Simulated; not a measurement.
# Al2O3 (R-3c): Ru_Al, q = −1, part 2 of 2

Aim: the structure, spin and electronic states of Ru_Al in Al2O3 (R-3c) with charge −1. The model is a cell of 80 host atoms with 1 Al taken out and 1 Ru put in.

Plane-wave PAW DFT, PBEsol; relaxation and single points of a defect supercell at fixed charge in a uniform background.

So far: The starting structure; Relaxation, PBEsol.

## (2) Relaxation, PBEsol (continued)

Level of this step: plane-wave PAW DFT, PBEsol; relaxation of all atoms of a defect supercell at fixed charge in a uniform background; PAW set soft_1.

The steps of the relaxation:

| step | energy less that of the first step (eV) | largest force component (eV/Å) |
| --- | --- | --- |
| 1 | 0.0000 | 4.9811 |
| 2 | -2.4044 | 2.4132 |
| 3 | -4.2404 | 1.7711 |
| 4 | -4.3361 | 1.9197 |
| 5 | -4.5805 | 0.7413 |
| 6 | -4.2451 | 1.5936 |
| 7 | -4.6327 | 0.0892 |
| 8 | -4.6352 | 0.0500 |
| 9 | -4.6359 | 0.0340 |
| 10 | -4.6363 | 0.0127 |

Relaxation step 6 was tried and not accepted.

The atoms that moved most (Å, from the sites as typed, ahead of the random displacement, the mean shift of all atoms taken out):

| atom | dx | dy | dz | length |
| --- | --- | --- | --- | --- |
| O49 | 0.298 | -0.019 | 0.052 | 0.303 |
| O25 | -0.151 | -0.062 | -0.224 | 0.277 |
| O26 | -0.097 | 0.159 | 0.071 | 0.199 |
| O20 | -0.105 | -0.130 | 0.069 | 0.181 |
| O47 | 0.005 | 0.075 | -0.069 | 0.102 |
| O18 | 0.042 | -0.058 | -0.059 | 0.092 |
| O66 | -0.052 | 0.009 | -0.075 | 0.092 |
| O80 | 0.078 | -0.047 | -0.008 | 0.091 |

The largest force component ends at 0.0127 eV/Å, within the tolerance of 0.02 eV/Å. The energy fell by 4.64 eV, counted from the randomly displaced start.

Neighbours of Ru2 at the end:

| atom | distance (Å) |
| --- | --- |
| O20 | 2.023 |
| O26 | 2.023 |
| O47 | 2.104 |
| O18 | 2.114 |
| O49 | 2.133 |
| O25 | 2.277 |
| Al1 | 2.697 |
| Al33 | 2.782 |
| Al63 | 2.783 |
| Al53 | 2.809 |

## (3) Single point on the relaxed structure

The relaxed structure is kept and the sampling changed to a 2×2×2 shifted mesh. This run also reports how far each state near the gap is spread, and the spin density at the nuclei.

The sampling is now a 2×2×2 shifted mesh.

qm1_M2.point/input.yaml reads:

```yaml
crystal:
  checkpoint: "../qm1_M2.relax.run"
  host: checkpoint
total_charge: -1
basis:
  ecutwfc: 420
  xc_grid: 2
hamiltonian:
  xc: pbesol
  pseudopotentials: { kind: paw, paw: { folder: soft_1 }, xc_functional: pbe }
kpoints:
  mp_grid: { grid: [2, 2, 2], shift: [0.5, 0.5, 0.5] }
magnetization:
  spin_polarized: true
  initial_magnetization: 2
  spin_locking: { lock_magnetization: hard }
scf:
  occupations: { method: fermi_dirac, width: 0.01 }
  max_iter: 60
output:
  forces: true
  eigenvalues: true
  charged_corrections:
    epsilon: [3.29, 3.29, 3.26]
    static_epsilon: [9.66, 9.66, 11.75]
    defect_position: [0.426023, 0.426023, 0.426023]
  eigenstates: { localisation: true }
  populations: true
  efg: {}
  band_densities: [{ bands: [v1, v1] }, { bands: [c1, c1] }]
  write_density: true
  write_potential: true
  volumetric_format: npy
  elf: true
checkpoint:
  read: "../qm1_M2.relax.run"
  write: "../qm1_M2.point.run"
  compress: false
  write_wavefunctions: false
  write_every: 100000
```

Started as:

```console
dft run input.yaml --threads 4 --pin off --max-ram 15073MiB --backend cpu --events-out ev --progress --plain --runs-dir out
```

Numbers of over 12 decimals in the logs are rounded to 6 here.

What it wrote:

```text
[...]
crystal.checkpoint: the structure is that of <dir>, a `relax` run, at its step 10: its result, under pbesol at a charge of -1 e; 80 atoms read, 1 with a starting moment; crystal.structure_sha256 for this input is
Ru: output.efg is read without spin–orbit coupling, which moves field gradients at and beside such atoms by some per cent and up to a factor of two; PAW files take it under magnetization.noncollinear and magnetization.spin_orbit
[...]
Crystal: 80 atoms, lattice volume = 684.717 Å³
Basis set: ecut = 420 eV, 13355 PW (Γ), exchange–correlation on 144×144×144 points (8 copies of the dense FFT grid, shifted against one another)
Bands: 280, of which v1, the nominal top of the filled ones, is band 199 counted from 1 (198 counted from 0)
Symmetry: 1 space group operations
[...]
k-points: 4 of 8 (time reversal used)
[...]
Stability of the state it starts from, as read at its close in the collinear treatment: not read negative (Ritz values of 1 − χ₀K, real part plus size of imaginary part, from 0.26 to 0.28, by its mixing steps under no symmetry); [...]
Starting moments: Σ|m| = 2 μB on 1 of 80 sites; this step starts from the density that it was given
[...]
iter 1 solved again at ethr=1.74e-7 eV; its pass at ethr=3.10e-3 eV (dr2=6.92e-4 eV) is discarded
[...]
SCF iter   9: F=-49103.208021 eV  HF=-49103.208021 eV  |F-HF|=3.96e-9  |Δ(HF+E_count)|=   2.02e-9  Δρ=1.16e-6 (↑5.92e-7 ↓1.16e-6)  dr2=7.59e-9  dr2_m=2.20e-9  M=2.000 μB ∫|m|=2.049 μB  ethr=5.18e-12  ⟨swp⟩=7.5  Hψ=9973  notcnv=0
SCF 1 converged in 9 iterations: F = -49103.208021 eV  dr2 = 7.59e-9
[...]
SCF converged after 9 iterations
[...]
Magnetization: 2.0000 μB (200.0000 up, 198.0000 down)
Absolute magnetization: 2.0500 μB (∫|ρ↑−ρ↓|, with the PAW one-centre terms)
[...]
Per-site moments (μB) at R_I (Å): [(-9.60759168492373e-5, 0.770472), (1.175522, 0.834528), (6.881917015524073e-5, 0.766083), [... 77 left out ...]
Free energy (F): -49103.208021 eV
[...]
Internal energy: -49103.208021 eV  (E = F + TS)
E sigma→0 (E₀):  -49103.208021 eV
Entropy (-TS):   -0.000000 eV (-0.000 meV/atom)
Fermi energy:    12.135480 (↑ 12.950668, ↓ 11.517811) eV
[...]
--- Forces (eV/Å), atoms counted from 1 ---
  atom   1  Al     0.00447963     0.00410705     0.00571472
  atom   2  Ru     0.00067502    -0.02250947    -0.01002506
  [... 15 atoms left out ...]
  atom  18  O      0.01128308    -0.00206332    -0.00728300
  [... 1 atom left out ...]
  atom  20  O     -0.01052001    -0.00059312    -0.00110551
  [... 4 atoms left out ...]
  atom  25  O      0.00366731    -0.00162949     0.02295060
  atom  26  O      0.02067720     0.02070477     0.01911586
  [... 6 atoms left out ...]
  atom  33  Al    -0.00634644    -0.00097513    -0.00227785
  [... 13 atoms left out ...]
  atom  47  O     -0.00684030     0.00465313    -0.01564893
  [... 1 atom left out ...]
  atom  49  O      0.00610634    -0.00319610     0.00469182
  [... 13 atoms left out ...]
  atom  63  Al    -0.00528832    -0.01064548     0.00448714
  [... 17 atoms left out ...]
  max |Σ_I F_I| component: 1.23e-5 eV/Å
--- PAW observables at the nuclei: V_zz in 10²¹ V/m², potentials from the cell's mean, atoms counted from 1 ---
  atom   1  Al V_zz =    +0.831559   η = 0.7280   by run symmetry: allowed
            electrostatic potential = -1231.745981 V   contact ρ = 10081.646795 e/Å³   contact ρ_s (e/Å³): all electrons -0.011304, valence -0.011650
  atom   2  Ru V_zz =   +22.924562   η = 0.2647   by run symmetry: allowed
[...]
atom  18  O  V_zz =    -4.090783   η = 0.4213   by run symmetry: allowed
[...]
atom  20  O  V_zz =    -3.786814   η = 0.8987   by run symmetry: allowed
[...]
atom  25  O  V_zz =    -4.315233   η = 0.5176   by run symmetry: allowed
[...]
atom  26  O  V_zz =    -3.588033   η = 0.8238   by run symmetry: allowed
[...]
atom  33  Al V_zz =    -0.566453   η = 0.2414   by run symmetry: allowed
[...]
atom  47  O  V_zz =    -3.865402   η = 0.5593   by run symmetry: allowed
[...]
atom  49  O  V_zz =    -3.571542   η = 0.6431   by run symmetry: allowed
[...]
atom  63  Al V_zz =    -0.399965   η = 0.5923   by run symmetry: allowed
[...]
F Makov-Payne    = n/a  (the rows are of the electrons' constant alone; dft place-levels tells what screens the charge)
[...]
--- Band table (eV; the first three rows and the last of 8) ---
[...]
[... further k-points left out ...]
--- Löwdin populations: 80 sites ---
  site symbol       q [e]    m [muB]
     0     Al      1.7845     0.0003
     1     Ru     15.1636     1.6221
  [... 15 atoms left out ...]
    17      O      6.7478     0.0237
  [... 1 atom left out ...]
    19      O      6.7451     0.0242
  [... 4 atoms left out ...]
    24      O      6.7906     0.1058
    25      O      6.7469     0.0250
  [... 6 atoms left out ...]
    32     Al      1.7703     0.0007
  [... 13 atoms left out ...]
    46      O      6.7450     0.0259
  [... 1 atom left out ...]
    48      O      6.7982     0.1151
  [... 13 atoms left out ...]
    62     Al      1.7673     0.0003
  [... 17 atoms left out ...]
  spilling = 0.007840 (of n_electrons = 398.000000)
--- Band densities, each state counted as filled ---
  window                                       electrons  max residual (eV)  cut levels
  bands: [v1, v1]                    1.000000 + 1.000000             1.4e-4           0
  bands: [c1, c1]                    1.000000 + 1.000000             3.1e-4           0
```

It took 2.5 min on 4 threads of Arm Neoverse V2, shared host; peak memory 4.1 GiB; 9.5 min of CPU time.

The column dr2 measures how far the density is from self-consistency, as an energy; F and HF (Harris–Foulkes) agree once it is small.

Under PBEsol at a 2×2×2 shifted mesh the largest force component on this structure is 0.02 eV/Å.

From eigenstates.tsv, first k-point; energies on the run's zero. The participation number counts the atoms that a state is spread over, of 80; bands count from 0.

| spin | band | energy (eV) | occupation | participation | largest share on | share |
| --- | --- | --- | --- | --- | --- | --- |
| down | 192 | 7.610 | 1.00 | 40.4 | O18 | 0.05 |
| down | 193 | 7.688 | 1.00 | 32.0 | O25 | 0.11 |
| down | 194 | 7.756 | 1.00 | 34.3 | O79 | 0.07 |
| down | 195 | 7.966 | 1.00 | 10.4 | O25 | 0.20 |
| down | 196 | 11.267 | 1.00 | 1.8 | Ru2 | 0.74 |
| down | 197 | 11.362 | 1.00 | 1.8 | Ru2 | 0.75 |
| down | 198 | 11.671 | 0.00 | 1.8 | Ru2 | 0.74 |
| down | 199 | 13.940 | 0.00 | 2.4 | Ru2 | 0.63 |
| down | 200 | 13.950 | 0.00 | 2.6 | Ru2 | 0.61 |
| down | 201 | 14.180 | 0.00 | 62.9 | Ru2 | 0.07 |
| down | 202 | 15.630 | 0.00 | 78.2 | O47 | 0.02 |
| up | 194 | 7.739 | 1.00 | 36.6 | O79 | 0.07 |
| up | 195 | 7.870 | 1.00 | 14.5 | O25 | 0.14 |
| up | 196 | 10.088 | 1.00 | 1.9 | Ru2 | 0.71 |
| up | 197 | 10.675 | 1.00 | 1.8 | Ru2 | 0.73 |
| up | 198 | 10.789 | 1.00 | 1.8 | Ru2 | 0.74 |
| up | 199 | 12.600 | 1.00 | 2.4 | Ru2 | 0.63 |
| up | 200 | 13.318 | 0.00 | 2.5 | Ru2 | 0.62 |
| up | 201 | 14.146 | 0.00 | 79.2 | O57 | 0.02 |
| up | 202 | 15.611 | 0.00 | 78.1 | O47 | 0.02 |
| up | 203 | 16.629 | 0.00 | 65.7 | Al42 | 0.02 |
| up | 204 | 16.767 | 0.00 | 62.8 | Al11 | 0.03 |

Under PBEsol at the first k-point of a 2×2×2 shifted mesh, the highest filled state is spin up, spread over 2 of 80 atoms, and the lowest empty one, 0.93 eV below it, is spin down, spread over 2 of 80 atoms.

Löwdin populations of the atoms near the centre, and their excess over far atoms of the same element, which can also hold differences between inequivalent host sites (the log counts sites from 0):

| atom | distance from the centre (Å) | electrons | excess |
| --- | --- | --- | --- |
| Ru2 | 0.06 | 15.164 | - |
| O20 | 2.05 | 6.745 | -0.033 |
| O18 | 2.06 | 6.748 | -0.031 |
| O26 | 2.06 | 6.747 | -0.031 |
| O47 | 2.06 | 6.745 | -0.033 |
| O49 | 2.15 | 6.798 | 0.020 |
| O25 | 2.24 | 6.791 | 0.012 |
| Al1 | 2.63 | 1.784 | 0.032 |

The largest moments in the atoms' spheres: Ru2 1.18, O25 0.09, O49 0.09, O47 0.02, O18 0.02, O26 0.02 μB.

Isotropic hyperfine couplings from the contact spin densities (Fermi contact term with core polarisation, no dipolar part), the largest:

| atom | isotope | distance from the centre (Å) | contact spin density (e/Å³) | A (MHz) |
| --- | --- | --- | --- | --- |
| O25 | 17O | 2.24 | 1.04 | -46.6 |
| O49 | 17O | 2.15 | 0.890 | -40.0 |
| Ru2 | 101Ru | 0.06 | -2.29 | 39.1 |
| O18 | 17O | 2.06 | 0.190 | -8.5 |
| O47 | 17O | 2.06 | 0.184 | -8.3 |
| O26 | 17O | 2.06 | 0.108 | -4.8 |
| O20 | 17O | 2.05 | 0.0833 | -3.7 |
| Al54 | 27Al | 3.54 | 0.0398 | 3.4 |
| O80 | 17O | 4.25 | 0.0741 | -3.3 |
| Al24 | 27Al | 3.56 | 0.0342 | 3.0 |

Spin density in the ac plane at fractional y = 0.426, through the centre, with atoms of Ru and O and Al within 0.45 Å of it.

Ten even steps from '_' (-0.02 × 1e-1 e/Å³) to '@' (9.34 × 1e-1 e/Å³), each cell a mean:
```
__________________________________________________________
__________________________________________________________
__________________________________________________________
__________________________________________________________
__________________________________________________________
__________________________________________________________
__________________________________________________________
__________________________________________________________
__________________________________________________________
__________________________________________________________
__________________________________________________________
____________________::::..::..____________________________
____________________..==++%%==..__________________________
____________________==@@@@@@##::__________________________
____________________::##%%==--..__________________________
______________________..::::::____________________________
__________________________________________________________
__________________________________________________________
__________________________________________________________
__________________________________________________________
__________________________________________________________
__________________________________________________________
__________________________________________________________
__________________________________________________________
```
Columns run along a (10.3 Å), rows up along c (10.3 Å). Atoms in or near the plane, at fractional coordinates: Ru at (0.43, 0.43), O at (0.03, 0.22), O at (0.28, 0.12), Al at (0.42, 0.93), O at (0.03, 0.72), O at (0.26, 0.64), Al at (0.93, 0.43), O at (0.53, 0.21), O at (0.78, 0.13), Al at (0.93, 0.93), O at (0.53, 0.72), O at (0.78, 0.63).

ELF in the ac plane at fractional y = 0.426, through the centre, with atoms of Ru and O and Al within 0.45 Å of it. It is the smooth field of the valence electrons, not physical close to the nuclei.

Values, 13 rows by 16 columns, each cell a mean:
```
0.27 0.18 0.15 0.54 0.46 0.18 0.04 0.06 0.27 0.17 0.15 0.53 0.44 0.17 0.04 0.06
0.11 0.18 0.10 0.36 0.70 0.40 0.10 0.07 0.12 0.19 0.11 0.41 0.72 0.40 0.11 0.07
0.43 0.09 0.09 0.26 0.28 0.18 0.30 0.65 0.42 0.09 0.06 0.17 0.27 0.20 0.31 0.66
0.77 0.47 0.21 0.74 0.79 0.42 0.35 0.77 0.76 0.48 0.15 0.63 0.75 0.39 0.35 0.77
0.76 0.75 0.25 0.52 0.76 0.75 0.26 0.40 0.77 0.76 0.25 0.54 0.77 0.76 0.32 0.39
0.13 0.22 0.12 0.10 0.30 0.39 0.24 0.09 0.15 0.25 0.13 0.12 0.47 0.77 0.60 0.09
0.15 0.06 0.21 0.30 0.20 0.53 0.51 0.40 0.14 0.05 0.16 0.37 0.22 0.19 0.19 0.10
0.21 0.18 0.19 0.65 0.48 0.29 0.53 0.57 0.48 0.14 0.13 0.59 0.68 0.34 0.06 0.03
0.16 0.09 0.08 0.28 0.55 0.25 0.21 0.30 0.39 0.26 0.08 0.21 0.55 0.35 0.19 0.34
0.68 0.23 0.10 0.39 0.39 0.15 0.38 0.64 0.52 0.21 0.10 0.40 0.42 0.16 0.39 0.76
0.79 0.68 0.20 0.68 0.81 0.65 0.26 0.71 0.78 0.67 0.19 0.67 0.81 0.67 0.25 0.67
0.47 0.58 0.21 0.32 0.72 0.79 0.47 0.17 0.56 0.65 0.25 0.30 0.71 0.79 0.50 0.14
0.07 0.06 0.10 0.15 0.20 0.52 0.50 0.11 0.07 0.07 0.09 0.13 0.19 0.51 0.49 0.11
```
Columns run along a (10.3 Å), rows up along c (10.3 Å). Atoms in or near the plane, at fractional coordinates: Ru at (0.43, 0.43), O at (0.03, 0.22), O at (0.28, 0.12), Al at (0.42, 0.93), O at (0.03, 0.72), O at (0.26, 0.64), Al at (0.93, 0.43), O at (0.53, 0.21), O at (0.78, 0.13), Al at (0.93, 0.93), O at (0.53, 0.72), O at (0.78, 0.63).

Electrostatic potential energy in the ac plane at fractional y = 0.426, through the centre, with atoms of Ru and O and Al within 0.45 Å of it. With pseudopotentials it is smooth inside the atoms' cores, unlike the true potential.

Values in eV, 13 rows by 16 columns, each cell a mean:
```
  6  13  13  11   9  -2   8   2   6  13  13  11   9  -2   8   2
 -2  11  12   7   5   6   0   2  -2  11  11   7   5   6   0   2
  5  11  12   6  -3   2   8   2   5  11  12   5  -4   1   8   2
-17   7  12   5  -8   2   9  -8 -17   7  12   9  -3   2   9  -9
 -3   3   9   8 -16  -6  12  12  -4   3   9   8 -20 -12  11  12
 14  12  10  11  10   4   7  12  14  12  10  10   7  -3   8  13
 11  14  13  12  10 -13 -25 -12  10  14  13  12   9  -3   1   1
  0  12  12   9   9  -1 -25 -26 -10  12  13  10   8   2   5   8
  0  10  11   4  -1   6   1 -14  -8  11  12   6   0   6   4  -2
 -2  11  12   9  -2  -1   8  -1   1  12  13   9   0   0   8  -4
-20   1  11   7 -15   0  10   0 -22   1  11   7 -16  -1  10   2
 11   9   9  10  -7 -13  11  14   9   7   9  11  -6 -14  10  13
 13  13  12  11   9   0   1   8  13  14  12  11   9   1   1   8
```
Columns run along a (10.3 Å; values clipped at the 3rd and 97th percentile), rows up along c (10.3 Å). Atoms in or near the plane, at fractional coordinates: Ru at (0.43, 0.43), O at (0.03, 0.22), O at (0.28, 0.12), Al at (0.42, 0.93), O at (0.03, 0.72), O at (0.26, 0.64), Al at (0.93, 0.43), O at (0.53, 0.21), O at (0.78, 0.13), Al at (0.93, 0.93), O at (0.53, 0.72), O at (0.78, 0.63).

From the caveats of place-levels on the PBEsol run of this state at a 2×2×2 shifted mesh, each cut to its opening words:

- charge −1 (2 μB): its displacements don't fall off away from the defect: farther atoms stand 0.012 Å off the host's places
- charge −1 (2 μB): its moments are held at its close (magnetization.spin_locking), by a field of 0.465 eV a Bohr magneton, and its energy and levels are of the state that this [...]

## (4) What came out

| Quantity | Value |
| --- | --- |
| charge | −1 |
| total moment | 2.00 μB, locked in the input |
| energy over the lowest state of this charge, uncorrected | 1.94 eV |
| energy gained in the first finished relaxation of this state as set up | 4.64 eV, from the randomly displaced start |
| largest displacement from the ideal sites | 0.30 Å |
| neighbours of Ru2 | O 2.02, O 2.02, O 2.10, O 2.11, O 2.13, O 2.28 Å |
| correction by place-levels, image charge and alignment (PBEsol) | -0.04 eV |
| move of Ru2 off its site | 0.06 Å |
| highest filled state at the first k-point | spin up, spread over 2 of 80 atoms |
| lowest empty state at the first k-point | 0.93 eV below it, spin down, spread over 2 of 80 atoms |
| largest moment in an atom's sphere | 1.18 μB on Ru2 |
| largest contact hyperfine coupling | -47 MHz (17O, O25) |

At charge −1 the cell relaxes by 4.64 eV from its start (a figure that depends in part on that start) in its first finished relaxation; after the last one (PBEsol) atoms stand up to 0.30 Å from the ideal sites; at the first k-point the highest filled state is spread over 2 of 80 atoms and the lowest empty one lies 0.93 eV below it. place-levels (PBEsol) holds charge −1 at 0 μB (lowest), 2 μB (1.93 eV over the lowest) and 4 μB (2.97 eV over the lowest), and puts (0/−1) at 3.36 eV above the valence top, with a gap of 6.04 eV. Another run of this charge, with another spin or start, lies 1.94 eV lower under PBEsol at a 2×2×2 shifted mesh, so this is not the ground state. The energy fell by 4.636 eV from the randomly displaced start; against the sites as typed, O49 ends farthest off, by 0.30 Å, once the mean shift is taken out. What this leaves open: PBEsol makes the gap too small and tends to spread out bound carriers; spin–orbit coupling, which can matter with heavy atoms, is left out.

[Logs are printed without paths, hosts, clocks, repeated set-up lines and the standing remarks that a program may print on its own settings, such as how far it seeks lower states.]

[Hosts, paths, dates, database ids (printed as entryN), source tags and the programs' standing remarks are cut or masked in the printed files.]

[A defect's name tells the site on which it was built; relaxed atoms can leave that site.]

[For some hosts the program warned that the k-mesh of the response run may be too coarse for force constants and the static dielectric constant; such warnings are not shown here.]
